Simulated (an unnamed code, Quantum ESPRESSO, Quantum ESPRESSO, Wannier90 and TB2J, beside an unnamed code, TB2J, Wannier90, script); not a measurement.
# TB2J couplings of GaFe3 against the force theorem without a model

Aim: the exchange couplings of GaFe3 from a Wannier model by TB2J, checked against a sum over the plane-wave states themselves.

Method: PBE, plane waves, collinear spins, in Quantum ESPRESSO, Wannier90 and TB2J, beside the unnamed code.

This account leaves out most program logs.

In doubt: couplings from runs with rigid moments are approximate, which bears on exchange couplings and what follows from them.

### Step 1. The starting structure

The structure is cubic, space group Pm-3m (No. 221). The conventional cell has a = 3.701 Å, b = 3.701 Å, c = 3.701 Å, α = 90.00°, β = 90.00°, γ = 90.00°. Nearest to Ga lie 12 Fe at 2.62 Å. Nearest to Fe lie 4 Ga at 2.62 Å and 8 Fe at 2.62 Å. Farther neighbours are not listed.

The cell is taken from the Crystallography Open Database. 

### Step 2. Collinear state

Isotropic couplings come from the two spin channels of a collinear state, so this run has no spin–orbit coupling. It also sets the energy scale for the windows.

Starting order: parallel moments.

scf.in

```
&control
  calculation = 'scf', prefix = 'w', outdir = './tmp', pseudo_dir = './pseudo'
/
&system
  ibrav = 0, nat = 4, ntyp = 2
  ecutwfc = 77
  occupations = 'smearing', smearing = 'fd', degauss = 0.003675
  nbnd = 51
  nspin = 2
  starting_magnetization(2) = 0.262
/
&electrons
  conv_thr = 1e-09, mixing_beta = 0.4, mixing_mode = 'local-TF', electron_maxstep = 100
/
CELL_PARAMETERS angstrom
 3.70100000 0.00000000 0.00000000
 0.00000000 3.70100000 0.00000000
 0.00000000 0.00000000 3.70100000
ATOMIC_SPECIES
 Ga 1.0 Ga.upf
 Fe 1.0 Fe.upf
ATOMIC_POSITIONS crystal
 Ga 0.00000000 0.00000000 0.00000000
 Fe 0.00000000 0.50000000 0.50000000
 Fe 0.50000000 0.00000000 0.50000000
 Fe 0.50000000 0.50000000 0.00000000
K_POINTS automatic
 8 8 8 0 0 0
```

Run with:

```console
$ OMP_NUM_THREADS=1 mpirun -n 2 pw.x -nk 2 -in scf.in > scf.out
```

This step gave:

```yaml
fermi_energy: 16.75 eV
magnetization: 7.13 μB
absolute_magnetization: 7.83 μB
```

Spin moment in the sphere by atom:

```
atom  spin moment in the sphere (μB)
 Ga1                           -0.13
 Fe2                            2.48
 Fe3                            2.48
 Fe4                            2.48
```

The run ends ferromagnetic, in the typed pattern.

### Step 3. Non-self-consistent run

This interface needs every point of a uniform mesh, without symmetry, and many empty states for the outer window.

nscf.in

```
&control
  calculation = 'nscf', prefix = 'w', outdir = './tmp', pseudo_dir = './pseudo', verbosity = 'low'
/
&system
  ibrav = 0, nat = 4, ntyp = 2
  ecutwfc = 77
  occupations = 'smearing', smearing = 'fd', degauss = 0.003675
  nbnd = 81
  nspin = 2
  starting_magnetization(2) = 0.262
  nosym = .true., noinv = .true.
/
&electrons
  conv_thr = 1e-09, mixing_beta = 0.4, mixing_mode = 'local-TF', electron_maxstep = 100, diago_full_acc = .true.
/
CELL_PARAMETERS angstrom
 3.70100000 0.00000000 0.00000000
 0.00000000 3.70100000 0.00000000
 0.00000000 0.00000000 3.70100000
ATOMIC_SPECIES
 Ga 1.0 Ga.upf
 Fe 1.0 Fe.upf
ATOMIC_POSITIONS crystal
 Ga 0.00000000 0.00000000 0.00000000
 Fe 0.00000000 0.50000000 0.50000000
 Fe 0.50000000 0.00000000 0.50000000
 Fe 0.50000000 0.50000000 0.00000000
K_POINTS crystal
64
 0.0000000000 0.0000000000 0.0000000000 0.01562500
 0.0000000000 0.0000000000 0.2500000000 0.01562500
 0.0000000000 0.0000000000 0.5000000000 0.01562500
 ... (the rest of the uniform mesh)
```

Run with:

```console
$ OMP_NUM_THREADS=1 mpirun -n 2 pw.x -nk 2 -in nscf.in > nscf.out
```

### Step 4. The interface to Wannier90, spin up

Overlaps and projections are written for Wannier90; the same call with spin_component = 'down' serves the other channel.

pw2wan.in

```
&inputpp
  outdir = './tmp', prefix = 'w', seedname = 'w_up'
  write_mmn = .true., write_amn = .true., spin_component = 'up'
/
```

Run with:

```console
$ OMP_NUM_THREADS=1 mpirun -n 2 pw2wannier90.x -in pw2wan.in > pw2wannier90_up.out
```

### Step 5. Wannier90, spin up

Wannier90 first disentangles the subspace, then fixes the gauge.

w_up.win

```
num_wann = 31
num_bands = 64
exclude_bands = 1-17
dis_win_max = 60.36
dis_froz_max = 19.75
dis_num_iter = 200
dis_conv_tol = 1e-7
dis_mix_ratio = 0.8
num_iter = 100
conv_tol = 1e-6
conv_window = 4
num_print_cycles = 50
guiding_centres = true
write_hr = true
write_xyz = true
begin projections
f=0.000000,0.000000,0.000000:s;p
f=0.000000,0.500000,0.500000:s;p;d
f=0.500000,0.000000,0.500000:s;p;d
f=0.500000,0.500000,0.000000:s;p;d
end projections
begin unit_cell_cart
ang
 3.70100000 0.00000000 0.00000000
 0.00000000 3.70100000 0.00000000
 0.00000000 0.00000000 3.70100000
end unit_cell_cart
begin atoms_frac
Ga 0.00000000 0.00000000 0.00000000
Fe 0.00000000 0.50000000 0.50000000
Fe 0.50000000 0.00000000 0.50000000
Fe 0.50000000 0.50000000 0.00000000
end atoms_frac
mp_grid = 4 4 4
begin kpoints
 0.0000000000 0.0000000000 0.0000000000
 0.0000000000 0.0000000000 0.2500000000
 0.0000000000 0.0000000000 0.5000000000
 ... (the rest of the uniform mesh)
end kpoints
```

Run with:

```console
$ OMP_NUM_THREADS=1 mpirun -n 2 wannier90.x w_up > wannier90_up.out
```

This step gave:

* gauge-invariant spread: 19.35 Å²
* diagonal spread: 0.002877 Å²
* off-diagonal spread: 7.967 Å²
* total spread: 27.32 Å²

Interpolated by postw90 (geninterp) along a path through the zone, the model misses the run's bands near the Fermi energy by 21 meV r.m.s. (108 meV at most).

### Step 6. Wannier90, spin down

w_dn.win is the same file as w_up.win; the overlaps are those of the other spin channel.

Run with:

```console
$ OMP_NUM_THREADS=1 mpirun -n 2 wannier90.x w_dn > wannier90_dn.out
```

Numbers from this step:

* gauge-invariant spread: 20.02 Å²
* diagonal spread: 0.002501 Å²
* off-diagonal spread: 8.399 Å²
* total spread: 28.42 Å²

Interpolated by postw90 (geninterp) along a path through the zone, the model misses the run's bands near the Fermi energy by 6.3 meV r.m.s. (46 meV at most).

### Step 7. Couplings by TB2J, mesh 5×5×5

TB2J builds Green's functions from the two spin models and rotates the on-site exchange splitting of each magnetic atom.

Run with:

```console
$ OMP_NUM_THREADS=1 wann2J.py --posfile POSCAR --efermi 16.7516 --kmesh 5 5 5 --elements Fe --prefix_up w_up --prefix_down w_dn --emin -11.4 --nz 60 --rcut 8 --np 1 --output_path TB2J_results > tb2j.out
```

exchange.out, its first lines:

```text
==========================================================================================
Information:
Exchange parameters generated by TB2J 0.9.22
 Input from collinear Wannier90 data.
 Tight binding data from ./.
 Prefix of wannier function files:w_up and w_dn.
Warning: Please check if the noise level of Wannier function Hamiltonian to make sure it is much smaller than the exchange values.

Wannier90 WS interpolation: global ndegen Wigner-Seitz weights (scheme 1).

==========================================================================================
Cell (Angstrom):
3.70100000  0.00000000  0.00000000
0.00000000  3.70100000  0.00000000
0.00000000  0.00000000  3.70100000

==========================================================================================
Atoms:
(Note: charge and magmoms only count the wannier functions.)
Atom number        x             y             z       w_charge  w_magmom
Ga1             0.00000000    0.00000000    0.00000000    2.4370   -0.1593
Fe1             0.00000000    1.85050000    1.85050000    8.1527    2.4760
Fe2             1.85050000    0.00000000    1.85050000    8.1355    2.4799
Fe3             1.85050000    1.85050000    0.00000000    8.1736    2.4378
Total                                                    26.8988    7.2343

==========================================================================================
Orbitals used in decomposition:
The name of the orbitals for the decomposition:
Fe1 : ['orb_1', 'orb_2', 'orb_3', 'orb_4', 'orb_5', 'orb_6', 'orb_7', 'orb_8', 'orb_9']
Fe2 : ['orb_1', 'orb_2', 'orb_3', 'orb_4', 'orb_5', 'orb_6', 'orb_7', 'orb_8', 'orb_9']
Fe3 : ['orb_1', 'orb_2', 'orb_3', 'orb_4', 'orb_5', 'orb_6', 'orb_7', 'orb_8', 'orb_9']

==========================================================================================
Exchange:
    i      j          R        J_iso(meV)          vector          distance(A)
----------------------------------------------------------------------------------------
   Fe1   Fe2   (  0,   0,   0) 34.6990   ( 1.850, -1.850,  0.000)  2.617
J_iso: 34.6990
Combined J tensor (meV) [J = Jiso*I + DMI_antisymmetric + Jani_symmetric]:
[[34.699  0.     0.   ]
 [ 0.    34.699  0.   ]
 [ 0.     0.    34.699]]
----------------------------------------------------------------------------------------
   Fe1   Fe3   (  0,   0,   0) 25.2061   ( 1.850,  0.000, -1.850)  2.617
J_iso: 25.2061
Combined J tensor (meV) [J = Jiso*I + DMI_antisymmetric + Jani_symmetric]:
[[25.206  0.     0.   ]
 [ 0.    25.206  0.   ]
 [ 0.     0.    25.206]]
----------------------------------------------------------------------------------------
   Fe2   Fe1   (  0,   0,   0) 34.6990   (-1.850,  1.850,  0.000)  2.617
J_iso: 34.6990
Combined J tensor (meV) [J = Jiso*I + DMI_antisymmetric + Jani_symmetric]:
[[34.699  0.     0.   ]
 [ 0.    34.699  0.   ]
 [ 0.     0.    34.699]]
----------------------------------------------------------------------------------------
   Fe2   Fe3   (  0,   0,   0) 38.7988   ( 0.000,  1.850, -1.850)  2.617
J_iso: 38.7988
```

### Step 8. Couplings by TB2J, mesh 7×7×7

A finer mesh tests the convergence of the sums.

Run with:

```console
$ OMP_NUM_THREADS=1 wann2J.py --posfile POSCAR --efermi 16.7516 --kmesh 7 7 7 --elements Fe --prefix_up w_up --prefix_down w_dn --emin -11.4 --nz 60 --rcut 8 --np 1 --output_path TB2J_results > tb2j.out
```

From the coarser to the finer mesh the mean of the nearest shell goes from 21.4 to 20.6 meV.

### Step 9. The force theorem without a model

The same theorem can be summed over the plane-wave states with the whole exchange field, which needs no model and serves as the reference.

input.yaml

```yaml
crystal:
  lattice:
    - [3.701, 0.0, 0.0]
    - [0.0, 3.701, 0.0]
    - [0.0, 0.0, 3.701]
  atoms:
    - { symbol: Ga, position: [0.0, 0.0, 0.0] }
    - { symbol: Fe, position: [0.0, 0.5, 0.5], spin: 2.8 }
    - { symbol: Fe, position: [0.5, 0.0, 0.5], spin: 2.8 }
    - { symbol: Fe, position: [0.5, 0.5, 0.0], spin: 2.8 }
magnetization:
  spin_polarized: true
kpoints:
  mp_grid: { grid: [8, 8, 8] }
scf:
  occupations: { method: fermi_dirac, width: 0.1 }
  max_iter: 120
hamiltonian:
  xc: pbe
output:
  eigenstates:
    nscf_kmesh: { grid: [7, 7, 7] }
    top_band: c91
    exchange_couplings: { magnetic: [{ species: Fe }], moments: rigid }
```

Run with:

```console
$ dft run input.yaml --threads 2 --pin off --max-ram 5120MiB --backend cpu --events-out ev --progress --plain --runs-dir out
```

Elapsed: 34 s, on 2 threads; peak memory 0.44 GiB.

Both sets by shell (meV; means, or a range where the pairs of a shell differ clearly):

| pair | distance (Å) | pairs | TB2J | without a model |
| --- | --- | --- | --- | --- |
| Fe-Fe | 2.617 | 24 | -20.5 to 42.1 | 20.6 |
| Fe-Fe | 3.701 | 18 | -0.546 to 13.0 | 3.76 to 8.95 |
| Fe-Fe | 4.533 | 48 | -3.26 to 0.706 | -0.673 |
| Fe-Fe | 5.234 | 36 | -2.83 to 3.56 | -0.987 to 1.61 |
| Fe-Fe | 5.852 | 48 | -1.08 to 3.35 | 0.375 |
| Fe-Fe | 6.410 | 24 | -2.78 to -0.343 | -1.12 |
| Fe-Fe | 6.924 | 96 | -0.845 to 1.74 | 0.126 |
| Fe-Fe | 7.402 | 18 | -0.339 to 1.10 | 0.0514 to 0.644 |

### Step 10. Results

| Property | Result |
| --- | --- |
| J of Fe-Fe at 2.617 Å, TB2J (E = −Σ J e·e, ordered pairs) | -20.5 to 42.1 meV |
| J of Fe-Fe at 2.617 Å, without a model | 20.6 meV |
| r.m.s. difference over the listed pairs | 87 % of the reference |

**Reading.** For the strongest shell of the reference, Fe-Fe at 2.617 Å, TB2J gives -20.5 to 42.1 meV and the sum without a model 20.6 meV; over all listed pairs the two differ by 87 % of the reference (r.m.s.). Bonds that the symmetry of this state makes equal differ in TB2J by up to 149 % of its largest coupling, so the Wannier model or TB2J's handling of it breaks the symmetry, and the couplings can't be used. TB2J takes the on-site part of the exchange splitting and leaves out spin-dependent hoppings, so its couplings hang on the Wannier functions; known faults of TB2J with misplaced Wannier centres can add to a miss. The reference is free of that choice, but its convergence in the mesh wasn't tested. Potentials (norm-conserving and PAW), meshes and smearings (0.05 and 0.1 eV) differ too, and the largest site moments are 2.48 and 2.42 μB. Both rotate rigid moments at a frozen potential, which can miss size and sign. The typed state was kept; it was not shown to be the lowest, and a real sample may order otherwise.

[Logs and program files are shortened in this print: banners, set-up blocks, solver, clock and traceback lines can be left out without a mark of their own.]

[Logs are printed without paths, hosts, clocks, repeated set-up lines and the standing remarks that a program may print on its own settings, such as how far it seeks lower states.]

[Hosts, paths, dates, database ids (printed as entryN), source tags and the programs' standing remarks are cut or masked in the printed files.]

[Where a cell is said to come from a database of computed structures, the database is the Materials Project.]

[Lattice constants of own cells that a recipe calls measured were typed without a cited source.]

[This study's Quantum ESPRESSO runs used version 7.5.]
